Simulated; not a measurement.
## From PBE to G0W0: PtSe2 (layers cut from the bulk crystal)

Aim: the quasiparticle gap of PtSe2 (layers cut from the bulk crystal), starting from PBE.

Method: PBE, then G0W0 on it, plane waves, PAW.

## Step 1: Set-up

The cell holds 3 atoms: 2 Se and 1 Pt. Its edges and angles: a = 3.724 Å, b = 3.724 Å, c = 32.300 Å, α = 90.0°, β = 90.0°, γ = 120.0°. It derives from PtSe2. Vacuum lies along c.

The start is a generated structure, not a measured one. At the settings of the band run the largest force is still 0.07 eV/Å. Spin-orbit coupling is left out unless a step names it. The default PAW set here is soft_2. Its files were made with PBE. The Coulomb interaction is cut off across the vacuum.

## Step 2: Relaxing the structure

Gaps follow bond lengths, so the structure is brought to rest first.

This step: DFT, PBE-D3(BJ), plane waves, PAW.

The input, input.yaml:

```yaml
crystal:
  lattice:
    - [3.724, 0.0, 0.0]
    - [-1.862, 3.2250786037, 0.0]
    - [0.0, 0.0, 32.3]
  atoms:
    - { symbol: Se, position: [0.66666667, 0.33333333, 0.460820429] }
    - { symbol: Pt, position: [0.0, 0.0, 0.5] }
    - { symbol: Se, position: [0.33333333, 0.66666667, 0.539179571] }
  periodic: [true, true, false]
kpoints:
  mp_grid: { grid: [6, 6, 1] }
hamiltonian:
  xc: pbe
  dispersion: d3bj
scf:
  occupations: { method: fermi_dirac, width: 0.02 }
relax:
  f_tol: 0.01
  max_steps: 100
  cell: {}
```

Launch:

```sh
$ dft run input.yaml --threads 3 --pin off --max-ram 92160MiB --backend cuda --events-out ev --progress --plain --runs-dir out --devices 1 --max-vram 13GiB
```

Numbers of over 12 decimals in the logs are rounded to 6 here.

Log:

```text
GPUs: using 1 of 1 available (devices: 1).
Engine: dft, x86_64-unknown-linux-gnu
Pseudopotentials: kind: paw
Pseudopotential: Se, paw, valence charge 16, recommended cutoff 420 eV (normal), Se.paw
Pseudopotential: Pt, paw, valence charge 18, recommended cutoff 420 eV (normal), Pt.paw
Functional definition: PBE
  parameter kappa = 0.804
  parameter beta = 0.066725
  exchange = pbe_x(kappa = kappa, mu = beta*pi^2/3)
  correlation = pbe_c(beta = beta)
device memory: the entry about to start is reckoned to put 3.4 GiB on a device that reports 49.4 GiB free (of which the cap on the GPU budget leaves the run 13.0 GiB)
GPU FFT provider: cuFFT
GPU libraries: cuBLAS 13.8.2, cuFFT 12.4.0, cuSOLVER 12.3.4
Crystal: 3 atoms, lattice volume = 387.929 Å³
Basis set: ecut = 420 eV, 7667 PW (Γ), exchange–correlation on 50×50×432 points (8 copies of the dense FFT grid, shifted against one another)
Bands: 30, of which v1, the nominal top of the filled ones, is band 25 counted from 1 (24 counted from 0)
Symmetry: 12 space group operations
Space group: P-3m1 (ITA 164), of the structure as read, at distance tolerance 7.3e-5 Å
k-points: 7 of 36
Non-local potential: Se, projectors of the file, l = 0: 2, l = 1: 2, l = 2: 3, l = 3: 1
Non-local potential: Pt, projectors of the file, l = 0: 3, l = 1: 2, l = 2: 2, l = 3: 1
PAW form: soft (Blöchl's): semilocal exchange-correlation on the pseudo side does not see the compensation charge
PAW one-centre angular grid: Se, 590 points (default); XC on 64 Gauss nodes
PAW one-centre angular grid: Pt, 590 points (default); XC on 64 Gauss nodes
Initial density: superposition of atomic densities (neutral atoms: chi_scale 0, normalization atom), corrected by the library's trained network
Initial wavefunctions: pseudopotential atomic-orbital guess
GPU buffer pool allocated for 135000 grid points (all kernels)
GPU transforms: local potential and band sums: pruned to the plane-wave sphere, on 25×25×216
Functional: x = pbe(κ = 0.804, μ = 0.219515), c = pbe(β = 0.066725)
SCF iter   1: F=—  HF=-23463.223010 eV  |F-HF|=—  |Δ(HF+E_count)|=         —  Δρ=1.37e-3  dr2=7.09e-3  ethr=1.77e-3  ⟨swp⟩=13.3  Hψ=1335  notcnv=0
preconditioner: auto → Resta (q_TF=auto, 1.939 Å⁻¹)  ε∞=1.9  [insulator: Δε(μ)=1.734 eV  Ē_g=9.524 eV  σ=0.020 eV  W_gap=1.00  n_scr=18 (ndim 8)  ℏωp=8.8 eV  f_vac=0.807  D(μ)=0.00/eV (n_scr^D=0)  ε∞_Penn≈1.9  vacuum switching on, ρ_ref=6.6e-3 e/Å³]
SCF iter   2: F=—  HF=-23463.215924 eV  |F-HF|=—  |Δ(HF+E_count)|=   7.09e-3  Δρ=8.22e-4  dr2=4.17e-3  ethr=1.42e-5  ⟨swp⟩=4.3  Hψ=643  notcnv=0  defer=7
SCF iter   3: F=—  HF=-23463.215481 eV  |F-HF|=—  |Δ(HF+E_count)|=   4.43e-4  Δρ=4.07e-4  dr2=5.58e-4  ethr=8.34e-6  ⟨swp⟩=3.0  Hψ=347  notcnv=0  defer=7
SCF iter   4: F=—  HF=-23463.215583 eV  |F-HF|=—  |Δ(HF+E_count)|=   1.02e-4  Δρ=1.26e-4  dr2=3.99e-5  ethr=1.12e-6  ⟨swp⟩=2.9  Hψ=344  notcnv=0  defer=7
SCF iter   5: F=—  HF=-23463.215810 eV  |F-HF|=—  |Δ(HF+E_count)|=   2.27e-4  Δρ=3.65e-5  dr2=4.09e-6  ethr=7.98e-8  ⟨swp⟩=3.6  Hψ=376  notcnv=0  defer=7
SCF iter   6: F=—  HF=-23463.215815 eV  |F-HF|=—  |Δ(HF+E_count)|=   4.32e-6  Δρ=7.88e-6  dr2=5.45e-7  ethr=8.19e-9  ⟨swp⟩=3.0  Hψ=423  notcnv=0  defer=7
SCF iter   7: F=-23463.215815 eV  HF=-23463.215815 eV  |F-HF|=1.89e-8  |Δ(HF+E_count)|=   1.72e-8  Δρ=2.96e-6  dr2=7.05e-8  ethr=2.00e-10  ⟨swp⟩=7.3  Hψ=916  notcnv=0
SCF 1 converged in 7 iterations: F = -23463.215815 eV  dr2 = 7.05e-8
  greatest PAW one-centre occupation: 1.000 electrons in one spin orbital (limit 2), on the Pt atom at site 1 (counted from 0), in its partial waves of l = 0
relax step   1: F+E_penalty+E_count = -23463.21581453 eV  Δ(F+E_penalty+E_count) = +0.000e0 eV  max|allowed force component| = 5.839e-1 eV/Å  Δτ_max = 0.0000 Å  P = +1.299 N/m  Ω = 387.929 Å³  fix = [c, alpha, beta]  reactions: c +0.000 N/m  (7 SCF iters, dr2 threshold 1.00e-7 eV, accepted)
[...]
relax step   2: F+E_penalty+E_count = -23463.21765515 eV  Δ(F+E_penalty+E_count) = -1.841e-3 eV  max|allowed force component| = 5.469e-1 eV/Å  Δτ_max = 0.1105 Å  P = -1.306 N/m  Ω = 383.088 Å³  energy of the carried Pulay correction = +1.596e-4 eV  fix = [c, alpha, beta]  reactions: c -0.000 N/m  (7 SCF iters, dr2 threshold 3.00e-7 eV, accepted)
[...]
relax step   3: F+E_penalty+E_count = -23463.24497350 eV  Δ(F+E_penalty+E_count) = -2.732e-2 eV  max|allowed force component| = 2.080e-2 eV/Å  Δτ_max = 0.0527 Å  P = -0.104 N/m  Ω = 385.183 Å³  energy of the carried Pulay correction = +9.029e-5 eV  fix = [c, alpha, beta]  reactions: c -0.000 N/m  (7 SCF iters, dr2 threshold 3.00e-7 eV, accepted)
[...]
relax step   4: F+E_penalty+E_count = -23463.24503296 eV  Δ(F+E_penalty+E_count) = -5.946e-5 eV  max|allowed force component| = 1.393e-4 eV/Å  Δτ_max = 0.0012 Å  P = -0.018 N/m  Ω = 384.950 Å³  energy of the carried Pulay correction = +9.797e-5 eV  fix = [c, alpha, beta]  reactions: c -0.000 N/m  (5 SCF iters, dr2 threshold 2.70e-8 eV, accepted)
[...]
relax step   5: F+E_penalty+E_count = -23463.24492314 eV  Δ(F+E_penalty+E_count) = +1.098e-4 eV  max|allowed force component| = 1.643e-4 eV/Å  Δτ_max = 0.0000 Å  P = -0.018 N/m  Ω = 384.950 Å³  fix = [c, alpha, beta]  reactions: c -0.000 N/m  stress off target by 1.77e-2 N/m on what of the cell is left free  SCF on the basis re-selected at this cell (its energy is not comparable with the rows above)  (6 SCF iters)
basis re-selected at this cell: Δ(F+E_penalty+E_count) = +1.098e-4 eV, ΔP = -0.000 N/m vs the last step (what re-selecting the basis moved, of the pressure what is left beyond the Pulay correction that the steps carried, after the strain that the cell walked since its last selection, with what the two solves' SCF thresholds leave and, on support functions, any second-order correction that the steps lacked; it is no m [...]
SCF converged after 6 iterations
Free energy (F): -23463.244923 eV
Harris-Foulkes:  -23463.244923 eV  (|F-HF|=8.73e-11)
Internal energy: -23463.244923 eV  (E = F + TS)
E sigma→0 (E₀):  -23463.244923 eV
Fermi energy:    -4.858166 eV
--- Per-component energies (eV) ---
  E_band       = -1847.296812
  E_kinetic    = 873.332508
  E_local      = -134644.742386  (includes V_loc(G=0)·N_el)
  E_nonlocal   = -990.971071
  E_hartree    = 66633.331536
  E_xc         = -469.801897
  E_vxc        = -498.640948  (∫ρ·V_xc dr)
  E_paw        = -13277.684484  (= ΣΔE_a)
  E_vpaw       = 147.063066  (= ΣTr[D̂ρ^β])
  E_aug_tail   = -0.000982  (compensation charges beyond the density's cutoff)
  E_ewald      = 58414.186513
  E_disp       = -0.894659  (pairwise vdW)
  E_smearing   = -0.000000  (= −TS)
  E_closure    = -0.000000  (closes the sum)
  Σ components = -23463.244923   (vs F -23463.244923, Δ=0.00e0)
--- Forces (eV/Å), atoms counted from 1 ---
  atom   1  Se     0.00000000     0.00000000    -0.00016428
  atom   2  Pt     0.00000000     0.00000000     0.00000000
  atom   3  Se    -0.00000000    -0.00000000     0.00016428
  max |Σ_I F_I| component: 2.31e-18 eV/Å
--- 2D stress c σ (N/m, compression-positive) ---
       -0.017690      -0.000000      -0.000000
       -0.000000      -0.017690       0.000000
       -0.000000       0.000000      -0.000000
  P = ½ c Tr σ = -0.0177 N/m
--- Band table (eV; the first three rows and the last of 7) ---
  k-point 0: bands = [... 21 lower, -6.9596, -6.3265, -5.6690, -5.6690, -2.7000, -2.7000, -1.1530 (-1.1530°), -0.4512, ... 1 higher]
  k-point 1: bands = [... 21 lower, -7.6513, -5.9422, -5.8657, -5.7363, -4.0280, -3.0202, -0.3519 (-0.3521°), -0.0427, ... 1 higher]
  k-point 2: bands = [... 21 lower, -7.9807, -7.0673, -6.5021, -6.2755, -3.8722, -3.0718, -0.6852, 0.8231, ... 1 higher]
  k-point 6: bands = [... 21 lower, -8.1990, -7.9653, -6.6467, -6.6467, -3.8840, -3.8840, 0.3919, 2.4552, ... 1 higher]
  ° read free of the cell's end (the report's vacuum.weakly_bound_levels)
--- Relaxed structure (4 steps of the walk, 4 accepted, 1 SCFs on fresh bases) ---
  F+E_penalty+E_count = -23463.24492314 eV   max|allowed force component| = 1.643e-4 eV/Å   (the final SCF, on the basis selected at the relaxed cell)
  cell:  # Å, volume = 384.9501 Å³
    - [3.709673, 0.0, 0]
    - [-1.854837, 3.212671, 0]
    - [0, 0, 32.3]
  atoms:
    - { symbol: Se, position: [0.666667, 0.333333, 0.459068] }
    - { symbol: Pt, position: [0, 0, 0.5] }
    - { symbol: Se, position: [0.333333, 0.666667, 0.540932] }
```

Wall time 15 s (1 × NVIDIA H100 80GB HBM3 (shared by 6 runs) with 3 threads of AMD EPYC 7R13 (Zen 3), shared host); peak memory 1 GiB.

Relaxation path:

```tsv
step	energy less that of the first step (eV)	largest force component (eV/Å)	volume (Å³)
1	0.0000	0.5839	387.93
2	-0.0018	0.5469	383.09
3	-0.0292	0.0208	385.18
4	-0.0292	0.0001	384.95
5*	-0.0291	0.0002	384.95
```

Relaxation steps marked * repeat the geometry before them on a plane-wave basis chosen anew for their cell, so energy and pressure can jump there.

The run keeps the 12 symmetry operations that it works with, so distortions that break them were not tested.

```tsv
cell as run	before	after	change
a (Å)	3.724	3.710	-0.4 %
b (Å)	3.724	3.710	-0.4 %
```

The atoms that moved most (Å, along periodic axes as changes of fractional coordinates times the final cell, across vacuum about the mean position):

```tsv
atom	dx	dy	dz	length
Se3	0.000	0.000	0.057	0.057
Se1	0.000	0.000	-0.057	0.057
```

The relaxed structure:

```cif
data_structure
_symmetry_space_group_name_H-M 'P 1'
_symmetry_Int_Tables_number 1
_cell_length_a 3.7097
_cell_length_b 3.7097
_cell_length_c 32.3000
_cell_angle_alpha 90.000
_cell_angle_beta 90.000
_cell_angle_gamma 120.000
_cell_volume 384.95
loop_
_atom_site_label
_atom_site_type_symbol
_atom_site_fract_x
_atom_site_fract_y
_atom_site_fract_z
_atom_site_occupancy
Se1 Se 0.66667 0.33333 0.45907 1
Pt2 Pt 0.00000 0.00000 0.50000 1
Se3 Se 0.33333 0.66667 0.54093 1
```

## Step 3: Bands along the symmetry lines

Levels along a band path, at the cheap level, show where the edges lie and whether the meshes to come will hold them.

This step: DFT, PBE, plane waves, PAW.

The cell differs from the one that the last finished run ended in (c 32.300 → 28.500 Å).

The input, input.yaml:

```yaml
crystal:
  lattice:
    - [3.7096730211, 0.0, 0.0]
    - [-1.8548365106, 3.212671076, 0.0]
    - [0.0, 0.0, 28.5]
  atoms:
    - { symbol: Se, position: [0.6666666667, 0.3333333333, 0.4536101987] }
    - { symbol: Pt, position: [0.0, 0.0, 0.5] }
    - { symbol: Se, position: [0.3333333333, 0.6666666667, 0.5463898013] }
  periodic: [true, true, false]
kpoints:
  mp_grid: { grid: [6, 6, 1] }
  band_path:
    path:
      - [0, 0, 0]
      - [0.5, 0, 0]
      - [0.3333333333333, 0.3333333333333, 0]
      - [0, 0, 0]
    npoints: 10
hamiltonian:
  xc: pbe
scf:
  occupations: { method: fermi_dirac, width: 0.02 }
  n_extra_bands: 5
output:
  eigenvalues: true
  forces: true
  stress: true
  write_density: true
  write_potential: true
  elf: true
  volumetric_format: npy
```

Log:

```text
[...]
GPUs: using 1 of 1 available (devices: 1).
[...]
GPU FFT provider: cuFFT
GPU libraries: cuBLAS 13.8.2, cuFFT 12.4.0, cuSOLVER 12.3.4
Crystal: 3 atoms, lattice volume = 339.662 Å³
Basis set: ecut = 420 eV, 6671 PW (Γ), exchange–correlation on 50×50×384 points (8 copies of the dense FFT grid, shifted against one another)
Bands: 30, of which v1, the nominal top of the filled ones, is band 25 counted from 1 (24 counted from 0)
Symmetry: 12 space group operations
[...]
k-points: 7 of 36
[...]
GPU buffer pool allocated for 120000 grid points (all kernels)
[...]
SCF iter   1: F=—  HF=-23462.357925 eV  |F-HF|=—  |Δ(HF+E_count)|=         —  Δρ=1.54e-3  dr2=9.61e-3  ethr=1.77e-3  ⟨swp⟩=13.0  Hψ=1277  notcnv=0
[...]
SCF iter   7: F=-23462.350268 eV  HF=-23462.350268 eV  |F-HF|=2.67e-8  |Δ(HF+E_count)|=   8.82e-8  Δρ=3.56e-6  dr2=6.55e-8  ethr=2.00e-10  ⟨swp⟩=22.7  Hψ=2300  notcnv=0
SCF 1 converged in 7 iterations: F = -23462.350268 eV  dr2 = 6.55e-8
[...]
NSCF: frozen V_eff on 31 k-points
WARN: The input density's exchange-correlation potential varies sharply where the density is thin. Do not read a vacuum level from v_tot or v_xc, or from such a field of the output density. On a cell that repeats whose density bears no net charge and no dipole along the vacuum's axis use v_es (v_loc + v_h of the components); under efield.dipole_correction with no amplitude use v_es + v_field, which holds any external [...]
SCF converged after 7 iterations
Free energy (F): -23462.350268 eV
[...]
Internal energy: -23462.350268 eV  (E = F + TS)
E sigma→0 (E₀):  -23462.350268 eV
Fermi energy:    -4.857842 eV
[...]
--- Forces (eV/Å), atoms counted from 1 ---
  atom   1  Se     0.00000000     0.00000000    -0.07492536
  atom   2  Pt     0.00000000    -0.00000000     0.00000000
  atom   3  Se    -0.00000000    -0.00000000     0.07492536
  max |Σ_I F_I| component: 1.39e-17 eV/Å
--- 2D stress c σ (N/m, compression-positive) ---
        1.229044       0.000000       0.000000
       -0.000000       1.229044       0.000000
        0.000000       0.000000       0.000000
  P = ½ c Tr σ = 1.2290 N/m
--- Band table (eV; the first three rows and the last of 7) ---
  k-point 0: bands = [... 21 lower, -6.9592, -6.3262, -5.6687, -5.6687, -2.6996, -2.6996, -1.1525 (-1.1527°), -0.4471, ... 1 higher]
  k-point 1: bands = [... 21 lower, -7.6509, -5.9419, -5.8653, -5.7360, -4.0277, -3.0199, -0.3505 (-0.3516°), -0.0379, ... 1 higher]
  k-point 2: bands = [... 21 lower, -7.9803, -7.0669, -6.5018, -6.2752, -3.8719, -3.0714, -0.6849, 0.8240, ... 1 higher]
  k-point 6: bands = [... 21 lower, -8.1986, -7.9650, -6.6463, -6.6463, -3.8837, -3.8837, 0.3922, 2.4555, ... 1 higher]
  ° read free of the cell's end (the report's vacuum.weakly_bound_levels)
```

The job ended after 8.6 s (1 × NVIDIA H100 80GB HBM3 (shared by 6 runs) with 3 threads; peak memory 1 GiB; 9.9 s of CPU time).

Numbers from this step:

| Quantity | Value |
| --- | --- |
| filled bands | 25 |
| gap | 1.385 eV |
| valence top at | k = (0.033, 0.033, 0.000) |
| conduction bottom at | k = (0.250, 0.000, 0.000) |
| least direct gap | 1.579 eV |
| cell height | 28.5 Å |
| thickness between outer atoms | 2.644 Å |
| ionisation potential (top face) | 5.665 eV |
| electron affinity (top face) | 4.279 eV |

The gap is indirect, with the least direct gap 0.19 eV higher.

Electronic bands along the path, in eV, zero at the top of the highest nominally filled band:

```tsv
point	band 22	band 23	band 24	band 25	band 26	band 27	band 28	band 29
Γ	-1.29	-0.66	0.00	0.00	2.97	2.97	4.51	5.22
halfway	-2.25	-0.62	-0.35	-0.29	1.39	2.55	5.52	5.95
M	-2.31	-1.96	-1.80	-1.46	2.41	2.70	4.68	6.17
halfway	-2.36	-2.32	-1.24	-0.98	1.92	2.24	5.46	7.25
K	-2.53	-2.30	-0.98	-0.98	1.78	1.78	6.06	8.12
halfway	-2.27	-0.90	-0.71	-0.09	1.74	1.85	6.22	6.22
Γ	-1.29	-0.66	0.00	0.00	2.97	2.97	4.51	5.22
```

Valence density in the ca plane at fractional y = 0.000, with atoms of Pt within 0.2 Å of it. It is the smooth field of the valence electrons, not physical close to the nuclei.

Values in units of 1e0 e/Å³, 6 rows by 16 columns, each cell a mean:
```
0.0 0.0 0.0 0.0 0.0 0.0 0.0 0.4 5.8 2.9 0.1 0.0 0.0 0.0 0.0 0.0
0.0 0.0 0.0 0.0 0.0 0.0 0.1 0.3 0.8 0.5 0.2 0.0 0.0 0.0 0.0 0.0
0.0 0.0 0.0 0.0 0.0 0.0 0.1 0.3 0.2 0.3 0.3 0.0 0.0 0.0 0.0 0.0
0.0 0.0 0.0 0.0 0.0 0.0 0.1 0.3 0.3 0.3 0.2 0.0 0.0 0.0 0.0 0.0
0.0 0.0 0.0 0.0 0.0 0.0 0.0 0.3 1.8 0.9 0.1 0.0 0.0 0.0 0.0 0.0
0.0 0.0 0.0 0.0 0.0 0.0 0.0 0.4 7.6 3.8 0.1 0.0 0.0 0.0 0.0 0.0
```
Columns run along c (16.0 Å, from fractional 0.20 to 0.76 of the cell), rows up along a (3.7 Å). Atoms in or near the plane, at fractional coordinates: Pt at (0.50, 0.00).

Electrostatic potential energy in the ca plane at fractional y = 0.000, with atoms of Pt within 0.2 Å of it. With pseudopotentials it is smooth inside the atoms' cores, unlike the true potential.

Ten even steps from '0' (-45 eV) to '9' (0 eV), each cell a mean:
```
99999999999999999999960000389999999999999999
99999999999999999999983002689999999999999999
99999999999999999999987667889999999999999999
99999999999999999998888888888999999999999999
99999999999999999998788999878899999999999999
99999999999999999998888999888899999999999999
99999999999999999999888888888999999999999999
99999999999999999999986324789999999999999999
99999999999999999999971000489999999999999999
99999999999999999999850000289999999999999999
```
Columns run along c (16.0 Å, from fractional 0.20 to 0.76 of the cell; values clipped at the 3rd and 97th percentile), rows up along a (3.7 Å). Atoms in or near the plane, at fractional coordinates: Pt at (0.50, 0.00).

(Continued in part 2 of 2.)

[Paths, hosts, dates, memory and timing lines, banners, echoed tables and standing remarks are left out of the program output.]

[Logs are printed without paths, hosts, clocks, repeated set-up lines and the standing remarks that a program may print on its own settings, such as how far it seeks lower states.]

[Runs of the session that timed out or met a known fault of the program may be left out.]

[Cells called generated may have been cut or substituted from an entry of the Crystallography Open Database or the Materials Project.]

[Hosts, paths, dates, database ids (printed as entryN), source tags and the programs' standing remarks are cut or masked in the printed files.]
